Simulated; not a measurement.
## AlAu (Pm-3m): following an unstable mode

Wanted: the energy along a soft mode of AlAu (Pm-3m) and the structure at the end.

Method: DFT LDA, scalar-relativistic, plane waves, norm-conserving pseudopotentials.

## Step 1: Set-up

The structure is cubic, space group Pm-3m (No. 221). Conventional cell: a = 3.147 Å, b = 3.147 Å, c = 3.147 Å, α = 90.00°, β = 90.00°, γ = 90.00°. Al has 8 Au at 2.73 Å nearest. Nearest to Au lie 8 Al at 2.73 Å. Farther neighbours are not listed.

## Step 2: Phonons on a q mesh

The cell comes from relaxations at this level that are not shown. Stability and thermal properties need the whole zone. Linear response on a 4×4×4 q mesh gives force constants as far as a supercell of that size would.

Input file input.yaml:

```yaml
crystal:
  lattice:
    - [3.1472634365, 0.0, 0.0]
    - [0.0, 3.1472634365, 0.0]
    - [0.0, 0.0, 3.1472634365]
  atoms:
    - { symbol: Al, position: [0.0, 0.0, 0.0] }
    - { symbol: Au, position: [0.5, 0.5, 0.5] }
kpoints:
  mp_grid: { grid: [12, 12, 12] }
hamiltonian:
  xc: lda
  pseudopotentials: { kind: nc }
scf:
  occupations: { method: methfessel_paxton, width: 0.15 }
output:
  eigenvalues: true
phonons:
  method: dfpt
  qmesh: [4, 4, 4]
  temperatures: { t_max: 1000, t_step: 50 }
  qpath:
    path:
      - [[0.0, 0.0, 0.0], [0.0, 0.5, 0.0], [0.5, 0.5, 0.0], [0.0, 0.0, 0.0], [0.5, 0.5, 0.5], [0.0, 0.5, 0.0]]
      - [[0.5, 0.5, 0.5], [0.5, 0.5, 0.0]]
    npoints: 10
```

Run with:

```bash
$ dft run input.yaml --threads 4 --pin off --max-ram 7168MiB --backend cpu --events-out ev --progress --plain --runs-dir out
```

Log:

```text
Engine: dft, aarch64-unknown-linux-gnu
Pseudopotentials: kind: nc
Pseudopotential: Al, nc, valence charge 3, recommended cutoff 598.650497 eV (normal), Al.nc.paw (PseudoDojo's, or run here from an input of PseudoDojo's: the run reads no file of this project's for it)
Pseudopotential: Au, nc, valence charge 19, recommended cutoff 1034.032677 eV (normal), Au.nc.paw (PseudoDojo's, or run here from an input of PseudoDojo's: the run reads no file of this project's for it)
Functional definition: SPW92
  exchange = slater_x
  correlation = pw_c
Crystal: 2 atoms, lattice volume = 31.174 Å³
Basis set: ecut = 1034.032677 eV, 2373 PW (Γ), exchange–correlation on 72×72×72 points (8 copies of the dense FFT grid, shifted against one another)
Bands: 15, of which v1, the nominal top of the filled ones, is band 11 counted from 1 (10 counted from 0)
Symmetry: 48 space group operations
k-points: 84 of 1728
Non-local potential: Al, projectors of the file, l = 0: 2, l = 1: 2, l = 2: 2
Non-local potential: Au, projectors of the file, l = 0: 2, l = 1: 2, l = 2: 2, l = 3: 1
Initial density: superposition of atomic densities (chi_scale 0.1, normalization cell, long waves kept (reshape's long-wave potential 0.00 eV rms))
Initial wavefunctions: pseudopotential atomic-orbital guess
Functional: x = slater, c = lda
SCF iter   1: F=—  HF=-4081.408588 eV  |F-HF|=—  |Δ(HF+E_count)|=         —  Δρ=1.17e-1  dr2=5.10e0  ethr=3.10e-3  ⟨swp⟩=7.2  Hψ=8164  notcnv=0
preconditioner: auto → none  [metal: Δε(μ)=0.020 eV  Ē_g=9.695 eV  σ=0.150 eV  W_gap=0.11  n_scr=6 (ndim 8)  ℏωp=24.9 eV  f_vac=0.000  D(μ)=0.73/eV (n_scr^D=6)  sad-step TF]
SCF iter   2: F=—  HF=-4080.165355 eV  |F-HF|=—  |Δ(HF+E_count)|=    1.24e0  S|Δr|=    0.00e0  Δρ=3.29e-2  dr2=2.96e-1  ethr=3.10e-3  ⟨swp⟩=4.3  Hψ=3469  notcnv=0  defer=7
SCF iter   3: F=—  HF=-4080.080702 eV  |F-HF|=—  |Δ(HF+E_count)|=   8.47e-2  S|Δr|=    0.00e0  Δρ=9.06e-3  dr2=1.83e-2  ethr=1.35e-3  ⟨swp⟩=2.0  Hψ=1956  notcnv=0  defer=7
SCF iter   4: F=—  HF=-4080.075352 eV  |F-HF|=—  |Δ(HF+E_count)|=   5.35e-3  S|Δr|=    0.00e0  Δρ=1.00e-3  dr2=1.37e-4  ethr=8.31e-5  ⟨swp⟩=2.1  Hψ=1877  notcnv=0  defer=6
SCF iter   5: F=—  HF=-4080.075340 eV  |F-HF|=—  |Δ(HF+E_count)|=   1.15e-5  S|Δr|=    0.00e0  Δρ=1.07e-4  dr2=2.81e-6  ethr=6.21e-7  ⟨swp⟩=2.3  Hψ=2413  notcnv=0  defer=6
SCF iter   6: F=—  HF=-4080.075339 eV  |F-HF|=—  |Δ(HF+E_count)|=   1.66e-6  S|Δr|=    0.00e0  Δρ=3.07e-5  dr2=1.32e-7  ethr=1.28e-8  ⟨swp⟩=2.5  Hψ=2010  notcnv=0  defer=6
SCF iter   7: F=—  HF=-4080.075339 eV  |F-HF|=—  |Δ(HF+E_count)|=   5.19e-7  S|Δr|=    0.00e0  Δρ=4.59e-6  dr2=6.95e-9  ethr=6.01e-10  ⟨swp⟩=2.1  Hψ=1889  notcnv=0  defer=6
SCF iter   8: F=—  HF=-4080.075339 eV  |F-HF|=—  |Δ(HF+E_count)|=   1.48e-9  S|Δr|=    0.00e0  Δρ=6.74e-7  dr2=1.65e-10  ethr=3.16e-11  ⟨swp⟩=2.2  Hψ=1924  notcnv=0  defer=6
SCF iter   9: F=-4080.075339 eV  HF=-4080.075339 eV  |F-HF|=1.82e-12  |Δ(HF+E_count)|=  2.68e-11  S|Δr|=    0.00e0  Δρ=4.65e-8  dr2=9.43e-13  ethr=1.00e-12  ⟨swp⟩=12.3  Hψ=9367  notcnv=0
SCF 1 converged in 9 iterations: F = -4080.075339 eV  dr2 = 9.43e-13
Initial density: read from a saved state, or passed on in memory by an earlier SCF of this step, an earlier step, the calling program or the single point that the run made first
iter 1 solved again at ethr=1.49e-7 eV; its pass at ethr=3.10e-3 eV (dr2=3.28e-5 eV) is discarded
SCF iter   1: F=—  HF=-4080.075340 eV  |F-HF|=—  |Δ(HF+E_count)|=         —  Δρ=2.21e-6  dr2=1.14e-9  ethr=1.49e-7  ⟨swp⟩=5.3  Hψ=13686  notcnv=0
eigensolver tolerance schedule: the retry pair's looser diagonalisation over-reported the residual by 28892.58 of it (diagonalisation noise at an unbounded share of the residual, at the tolerance the schedule requests for it); recorded, not acted on — ethr = c·dr2/N_el stays at c = 1.0e-1
preconditioner: auto → none  [metal: Δε(μ)=0.048 eV  Ē_g=10.587 eV  σ=0.150 eV  W_gap=0.27  n_scr=6 (ndim 8)  ℏωp=24.9 eV  f_vac=0.002  D(μ)=0.53/eV (n_scr^D=0)]
SCF iter   2: F=—  HF=-4080.075339 eV  |F-HF|=—  |Δ(HF+E_count)|=   5.73e-7  S|Δr|=    0.00e0  Δρ=2.63e-6  dr2=2.04e-9  ethr=5.17e-12  ⟨swp⟩=4.5  Hψ=3950  notcnv=0
SCF iter   3: F=—  HF=-4080.075339 eV  |F-HF|=—  |Δ(HF+E_count)|=  5.30e-10  S|Δr|=    0.00e0  Δρ=1.06e-6  dr2=2.65e-10  ethr=5.17e-12  ⟨swp⟩=2.2  Hψ=1911  notcnv=0
SCF iter   4: F=—  HF=-4080.075339 eV  |F-HF|=—  |Δ(HF+E_count)|=  5.32e-11  S|Δr|=    0.00e0  Δρ=7.23e-7  dr2=1.22e-10  ethr=1.20e-12  ⟨swp⟩=1.1  Hψ=1268  notcnv=0
SCF iter   5: F=—  HF=-4080.075339 eV  |F-HF|=—  |Δ(HF+E_count)|=  3.32e-11  S|Δr|=    0.00e0  Δρ=3.35e-7  dr2=2.55e-11  ethr=1.00e-12  ⟨swp⟩=1.1  Hψ=1267  notcnv=0
SCF iter   6: F=—  HF=-4080.075339 eV  |F-HF|=—  |Δ(HF+E_count)|=  9.09e-13  S|Δr|=    0.00e0  Δρ=3.22e-7  dr2=2.39e-11  ethr=1.00e-12  ⟨swp⟩=5.4  Hψ=4226  notcnv=0
SCF iter   7: F=-4080.075339 eV  HF=-4080.075339 eV  |F-HF|=5.46e-12  |Δ(HF+E_count)|=  6.82e-12  S|Δr|=    0.00e0  Δρ=1.62e-7  dr2=5.99e-12  ethr=1.00e-12  ⟨swp⟩=2.1  Hψ=3433  notcnv=0
SCF 2 converged in 7 iterations: F = -4080.075339 eV  dr2 = 5.99e-12
phonons: the bands overlap, so this run is a metal and interpolates without the dipole-dipole term. If the crystal is really an insulator or semiconductor, its LO-TO splitting is missing
NSCF: frozen V_eff on 84 k-points
WARN: eigensolver did not converge (k=79): 1 band(s) unlocked after 2 eigensolves, warm-restarted (20 sweeps on the last) at ethr=1.05e-12 eV (storage-precision floor; scheduled 1.00e-12 eV) (lowest unlocked band 14, counted from 0; max residual 1.59e-5 eV among the unlocked bands, 1.59e-5 eV over every band; other slots of this pass that fall short are told together in one closing line; warning suppressed until the next SCF loop or pass starts)
NSCF: frozen V_eff on 196 k-points
DFPT response loops at q = (0, 0, 0) (fractional): preconditioner auto → Kerker (q_TF=auto, 2.574 Å⁻¹) (partly filled bands, converged f_vac=0.002); β = 1.00, the filter's whole step (`scf.mixing.beta` (0.50) is not read by the response loops under this deck's `scf.mixing.preconditioner`; to damp them name `kerker` or `kerker_dos`, under which they read `scf.mixing.beta`, and type it under 1.00, their step now; both keys bind the ground state too); Broyden in place of MSR1
NSCF: frozen V_eff on 1176 k-points
DFPT response loops at q = (0, 0, 0.25) (fractional): mixed as the last ones told, above
NSCF: frozen V_eff on 686 k-points
DFPT response loops at q = (0, 0, -0.5) (fractional): mixed as the last ones told, above
NSCF: frozen V_eff on 2016 k-points
DFPT response loops at q = (0, 0.25, 0.25) (fractional): mixed as the last ones told, above
NSCF: frozen V_eff on 1176 k-points
DFPT response loops at q = (0, 0.25, -0.5) (fractional): mixed as the last ones told, above
NSCF: frozen V_eff on 686 k-points
DFPT response loops at q = (0, -0.5, -0.5) (fractional): mixed as the last ones told, above
NSCF: frozen V_eff on 1872 k-points
DFPT response loops at q = (0.25, 0.25, 0.25) (fractional): mixed as the last ones told, above
NSCF: frozen V_eff on 2016 k-points
DFPT response loops at q = (0.25, 0.25, -0.5) (fractional): mixed as the last ones told, above
NSCF: frozen V_eff on 1176 k-points
DFPT response loops at q = (0.25, -0.5, -0.5) (fractional): mixed as the last ones told, above
NSCF: frozen V_eff on 392 k-points
DFPT response loops at q = (-0.5, -0.5, -0.5) (fractional): mixed as the last ones told, above
SCF converged after 9 iterations
Stability not checked: this state was not tested for a lower state beside it, because cold or Methfessel-Paxton smearing, or corrected tetrahedra, fill the levels in a way that the test cannot read (fill_not_monotonic; see scf.lower_state_search)
Free energy (F): -4080.075339 eV
Harris-Foulkes:  -4080.075339 eV  (|F-HF|=1.82e-12)
Internal energy: -4080.075713 eV  (E = F + TS)
E sigma→0 (E₀):  -4080.075433 eV
Entropy (-TS):   0.000373 eV (0.187 meV/atom)
Fermi energy:    16.453250 eV
--- Per-component energies (eV) ---
  E_band       = -284.917030
  E_kinetic    = 1178.123032
  E_local      = -3013.042564  (includes V_loc(G=0)·N_el)
  E_nonlocal   = 72.992884
  E_hartree    = 1007.955714
  E_xc         = -715.396331
  E_vxc        = -538.901860  (∫ρ·V_xc dr)
  E_ewald      = -2610.708446
  E_smearing   = 0.000373  (= −TS)
  E_closure    = -0.000000  (closes the sum)
  Σ components = -4080.075339   (vs F -4080.075339, Δ=0.00e0)
--- Band table (eV; the first three rows and the last of 84) ---
  k-point 0: bands = [... 7 lower, 11.4687, 11.4687, 11.4687, 19.2442, 19.2442, 19.2442, 23.6888, 24.0568]
  k-point 1: bands = [... 7 lower, 11.3881, 11.3881, 11.4773, 18.3772, 19.4344, 19.4344, 23.8890, 23.9096]
  k-point 2: bands = [... 7 lower, 11.1806, 11.1806, 11.5010, 16.7787, 19.9707, 19.9707, 23.5207, 24.0655]
  k-point 83: bands = [... 7 lower, 12.4781, 12.4781, 16.0712, 17.1571, 17.1571, 17.1571, 18.7690, 20.3177]
--- Phonons (Γ-DFPT): 2 representative perturbations + reference (Σ response iterations 5) ---
  ASR residual: 2.231e-5 → 0.000e0 eV/Å²; symmetrization residual: 1.027e-5 eV/Å²
  ASR residual per site (eV/Å²): 7.48e-6 2.23e-5
  Γ frequencies (cm⁻¹): 0.00 0.00 0.00 159.48 159.48 159.48
--- Phonons (arbitrary-q DFPT): 10 irreducible q on the 4×4×4 mesh ---
  q = [0.0000, 0.0000, 0.0000] (star 1, of the zone-centre solve; hermiticity 9.25e-6, symmetrization 1.96e-14): -0.00 0.00 0.00 159.48 159.48 159.48
  q = [0.0000, 0.0000, 0.2500] (star 6, 4 solved perturbations in 1848 linear systems a pass and spin channel, the states on 588 of 1728 k-point pairs; hermiticity 3.13e-7, symmetrization 1.04e-12, the responses' own estimated error 1.2e-4 eV/Å²): 20.34 20.34 68.10 175.96 175.96 231.95
  q = [0.0000, 0.0000, -0.5000] (star 3, 4 solved perturbations in 1078 linear systems a pass and spin channel, the states on 343 of 1728 k-point pairs; hermiticity 1.73e-13, symmetrization 7.74e-13, the responses' own estimated error 1.4e-4 eV/Å²): 30.39 30.39 86.21 183.95 183.95 286.80
  q = [0.0000, 0.2500, 0.2500] (star 12, 4 solved perturbations in 3108 linear systems a pass and spin channel, the states on 1008 of 1728 k-point pairs; hermiticity 1.70e-6, symmetrization 2.94e-14, the responses' own estimated error 9.7e-5 eV/Å²): -5.99 20.84 70.78 177.84 209.84 249.22
  q = [0.0000, 0.2500, -0.5000] (star 12, 6 solved perturbations on 588 of 1728 k-point pairs; hermiticity 1.91e-6, symmetrization 8.23e-14, the responses' own estimated error 1.1e-4 eV/Å²): 18.02 51.26 53.94 177.62 221.26 266.50
  q = [0.0000, -0.5000, -0.5000] (star 3, 4 solved perturbations in 1078 linear systems a pass and spin channel, the states on 343 of 1728 k-point pairs; hermiticity 1.20e-5, symmetrization 1.91e-13, the responses' own estimated error 9.2e-5 eV/Å²): -46.70 -46.70 -42.15 168.31 243.31 243.31
  q = [0.2500, 0.2500, 0.2500] (star 8, 2 solved perturbations on 936 of 1728 k-point pairs; hermiticity 2.72e-6, symmetrization 8.75e-13, the responses' own estimated error 8.6e-5 eV/Å²): 40.52 40.52 52.19 208.18 208.18 240.13
  q = [0.2500, 0.2500, -0.5000] (star 12, 4 solved perturbations in 3108 linear systems a pass and spin channel, the states on 1008 of 1728 k-point pairs; hermiticity 5.71e-6, symmetrization 4.23e-13, the responses' own estimated error 9.3e-5 eV/Å²): 33.51 37.68 54.17 206.80 214.36 249.74
  q = [0.2500, -0.5000, -0.5000] (star 6, 4 solved perturbations in 1848 linear systems a pass and spin channel, the states on 588 of 1728 k-point pairs; hermiticity 4.40e-6, symmetrization 3.79e-13, the responses' own estimated error 9.0e-5 eV/Å²): 30.86 30.86 57.35 201.42 235.17 235.17
  q = [-0.5000, -0.5000, -0.5000] (star 1, 2 solved perturbations on 196 of 1728 k-point pairs; hermiticity 7.53e-13, symmetrization 1.75e-13, the responses' own estimated error 7.8e-5 eV/Å²): 66.30 66.30 66.30 218.87 218.87 218.87
  sum rule: each row above includes the acoustic sum rule's correction from the zone centre's row sums; it moved no ω² by more than (0.27 cm⁻¹)²
  mesh force constants: q→R imaginary residual 4.54e-18; ASR residual 2.231e-5 → 0.000e0 eV/Å²; symmetrization residual 4.441e-15 eV/Å²
  interpolated dispersion: 62 rows × 6 modes
  density of states and harmonic sums: on the 20×20×20 q-mesh, interpolated from the force constants of a 4×4×4 supercell (no non-analytic term)
  largest difference from the sums on the solved wave vectors: F 3.96e-2 eV, S 4.79e-5 and C_V 8.80e-6 eV/K
  zero-point energy: 0.047117 eV/cell   skipped modes (ω ≤ 0): 104, of them read as no rigid motion or as one in doubt: 101 (2.791e-1 modes/cell left out, lowest -46.70 cm⁻¹)   left out of the sums: 4.66e-2 of the cell's modes: C_V's classical limit lies that fraction below 3 k_B per atom; for a crystal, a wire or a layer, F and S can be off by more, and a phonons.interpolated_qmesh denser along its periods is the remedy for the sampling
```

The job ended after 7.3 min (4 threads of Arm Neoverse V1, shared host; peak memory 3.3 GiB).

Numbers from this step:

```
volume per atom                                         : 15.59 Å³
gap on the k-mesh                                       : 0 eV
sum-rule residual before enforcement                    : 2.23e-5 eV/Å²
lowest frequency on the path                            : -46.70 cm⁻¹
point group                                             : m-3m
highest frequency on the path or at a solved wavevector : 286.8 cm⁻¹
highest optical mode at the zone centre (no LO-TO term) : 159.5 cm⁻¹
lowest optical zone-centre mode                         : 159.5 cm⁻¹
lowest mode on the q mesh (acoustic modes at Γ apart)   : -46.7 cm⁻¹
```

Frequencies (cm⁻¹) solved at each irreducible wavevector; negative means imaginary. Frequencies by wavevector, by row:

```csv
q in reciprocal lattice units,star,mode 1,mode 2,mode 3,mode 4,mode 5,mode 6
0 0 0,1,0,0,0,159.5,159.5,159.5
0 0 0.25,6,20.3,20.3,68.1,176,176,231.9
0 0 -0.5,3,30.4,30.4,86.2,183.9,183.9,286.8
0 0.25 0.25,12,-6,20.8,70.8,177.8,209.8,249.2
0 0.25 -0.5,12,18,51.3,53.9,177.6,221.3,266.5
0 -0.5 -0.5,3,-46.7,-46.7,-42.1,168.3,243.3,243.3
0.25 0.25 0.25,8,40.5,40.5,52.2,208.2,208.2,240.1
0.25 0.25 -0.5,12,33.5,37.7,54.2,206.8,214.4,249.7
0.25 -0.5 -0.5,6,30.9,30.9,57.4,201.4,235.2,235.2
-0.5 -0.5 -0.5,1,66.3,66.3,66.3,218.9,218.9,218.9
```

Interpolated from a 4×4×4 q mesh. The phonon branches at the labelled points (cm⁻¹):

```csv
point,branch 1,branch 2,branch 3,branch 4,branch 5,branch 6
Γ,0,0,0,160,160,160
halfway,20,20,68,176,176,232
X,30,30,86,184,184,287
halfway,18,51,54,178,221,266
M,-47,-47,-42,168,243,243
halfway,-6,21,71,178,210,249
Γ,0,0,0,160,160,160
halfway,40,40,52,208,208,240
R,66,66,66,219,219,219
halfway,34,38,54,207,214,250
X,30,30,86,184,184,287
jump to R,66,66,66,219,219,219
halfway,31,31,57,201,235,235
M,-47,-47,-42,168,243,243
```

The phonon branches as a text plot (rows in cm⁻¹):

```
    280 |      *****                                   ***
    266 |     *     *                                **
    252 |    *       **  *****                      *
    238 |   *        ******   *        ****       **         ****
    224 |           *      **        **    *********      ***
    210 |          *         * *        ***       ****     **
    196 |  *      *           *     *  *             ***     *
    183 |   ********       ******    **                 **    **
    169 |***        *******    *** **                           *
    155 |*                       **
    141 |
    127 |
    113 |
     99 |
     85 |     ****                                      **
     71 |   **    **       ****              *****     *  **
     58 |          *      *    *    *****  ***  ***** *    ***
     44 |  *      * *           *       *****     ******    *
     30 | *  ******* *   *       * *   *           ***  **   **
     16 |****              ******    **
      2 |*           *           ****
    -12 |           *     ********
    -26 |            **  **                                   **
    -40 |             ****                                     **
         Γ      X      M          Γ            R        X|R     M
```

Symmetry leaves 10 wavevectors to solve. The lowest mode among them, the acoustic zeros apart, lies at q = (0, -0.5, -0.5) and is imaginary, 46.7i cm⁻¹, so the energy falls along it.

## Step 3: The mode frozen in, largest atomic shift 0 Å

The mode followed lies at q = (0, -0.5, -0.5) with frequency 46.7i cm⁻¹ and is 2-fold degenerate, the softest among the wavevectors solved. At small amplitude the distorted cell has space group no. 65 by a symmetry search on the positions. The undistorted cell that holds it gives the zero of energy on the same k mesh.

System of this step: AlAu. Symmetry: Pm-3m, No. 221, cubic system. Conventional cell: a = 3.147 Å, b = 3.147 Å, c = 3.147 Å, α = 90.00°, β = 90.00°, γ = 90.00°. Nearest to Al lie 8 Au at 2.73 Å. Au has 8 Al at 2.73 Å nearest. Farther neighbours are not listed.

input.yaml, the sections that differ from step 2:

```yaml
crystal:
  lattice:
    - [-3.1472634365, 0.0, 0.0]
    - [0.0, -3.1472634365, -3.1472634365]
    - [0.0, -3.1472634365, 3.1472634365]
  atoms:
    - { symbol: Al, position: [0.0, 1.0, 0.0] }
    - { symbol: Al, position: [0.0, 0.5, 0.5] }
    - { symbol: Au, position: [0.5, 0.0, 0.5] }
    - { symbol: Au, position: [0.5, 0.5, 0.0] }
kpoints:
  mp_grid: { grid: [12, 10, 10] }
output:
  forces: true
  stress: true
  eigenvalues: true
# hamiltonian, scf: as in step 2
# phonons: removed
```

Log:

```text
[...]
Crystal: 4 atoms, lattice volume = 62.349 Å³
Basis set: ecut = 1034.032677 eV, 4733 PW (Γ)
Bands: 27, of which v1, the nominal top of the filled ones, is band 22 counted from 1 (21 counted from 0)
Symmetry: 32 space group operations
[...]
k-points: 147 of 1200
[...]
k-point 0: bands = [... 18 lower, 12.4205, 12.6190, 12.6190, 15.1376, 17.4512, 19.2454, 19.2454, 19.2455, ... 1 higher]
  k-point 1: bands = [... 18 lower, 11.9236, 12.1735, 13.1612, 15.5323, 17.7049, 18.9153, 19.0041, 19.3836, ... 1 higher]
  k-point 2: bands = [... 18 lower, 11.3899, 11.4364, 13.8316, 16.0300, 18.2378, 18.4104, 18.5817, 19.7850, ... 1 higher]
  k-point 146: bands = [... 18 lower, 12.6185, 12.6185, 12.6191, 12.6191, 15.1374, 15.1374, 17.4505, 17.4505, ... 1 higher]
[key lines of the parts left out:]
SCF converged after 7 iterations
Free energy (F): -8160.146797 eV
Fermi energy:    16.482014 eV
P = ⅓ Tr σ = 0.1892 GPa (1.892 kbar)
```

It took 11 s on 4 threads; peak memory 0.8 GiB.

This step gave:

```
pressure                         : 0.1892 GPa
energy from the undistorted cell : 0 meV/atom
```

The run ends at a pressure of 0.19 GPa.

## Step 4: The mode frozen in, largest atomic shift 0.14 Å

The atoms are moved along the unstable eigenvector, the largest shift by 0.14 Å, with the cell fixed.

input.yaml, the sections that differ from step 3:

```yaml
crystal:
  lattice:
    - [-3.1472634365, 0.0, 0.0]
    - [0.0, -3.1472634365, -3.1472634365]
    - [0.0, -3.1472634365, 3.1472634365]
  atoms:
    - { symbol: Al, position: [0.0, 1.0222415446, -0.0222415446] }
    - { symbol: Al, position: [0.0, 0.4777584554, 0.5222415446] }
    - { symbol: Au, position: [0.5, -0.0222004987, 0.4777995013] }
    - { symbol: Au, position: [0.5, 0.5222004987, 0.0222004987] }
# kpoints, hamiltonian, scf, output: as in step 3
```

Log:

```text
[...]
Crystal: 4 atoms, lattice volume = 62.349 Å³
Basis set: ecut = 1034.032677 eV, 4733 PW (Γ)
Bands: 27, of which v1, the nominal top of the filled ones, is band 22 counted from 1 (21 counted from 0)
Symmetry: 8 space group operations
[...]
k-points: 217 of 1200
[...]
k-point 0: bands = [... 18 lower, 12.3271, 12.5412, 12.9213, 15.0351, 17.3162, 19.2415, 19.3306, 19.6464, ... 1 higher]
  k-point 1: bands = [... 18 lower, 11.9063, 12.3339, 13.1663, 15.4358, 17.5705, 19.0372, 19.3329, 19.3795, ... 1 higher]
  k-point 2: bands = [... 18 lower, 11.4527, 11.7819, 13.7686, 15.9010, 18.2488, 18.5913, 18.6944, 19.7804, ... 1 higher]
  k-point 216: bands = [... 18 lower, 12.5669, 12.6608, 12.8641, 12.8729, 15.1007, 15.1293, 17.2264, 17.4509, ... 1 higher]
[key lines of the parts left out:]
SCF converged after 7 iterations
Free energy (F): -8160.158481 eV
Fermi energy:    16.409881 eV
P = ⅓ Tr σ = 0.1954 GPa (1.954 kbar)
```

It took 18 s on 4 threads; peak memory 1 GiB.

Numbers from this step:

* pressure: 0.1954 GPa
* energy from the undistorted cell: -3.001 meV/atom

The energy, extrapolated to zero smearing, is -3.00 meV/atom against the undistorted cell.

The run ends at a pressure of 0.20 GPa, with forces up to 0.043 eV/Å.

(Continued in part 2 of 3.)

[Logs are printed without paths, hosts, clocks, repeated set-up lines and the standing remarks that a program may print on its own settings, such as how far it seeks lower states.]

[Hosts, paths, dates, database ids (printed as entryN), source tags and the programs' standing remarks are cut or masked in the printed files.]
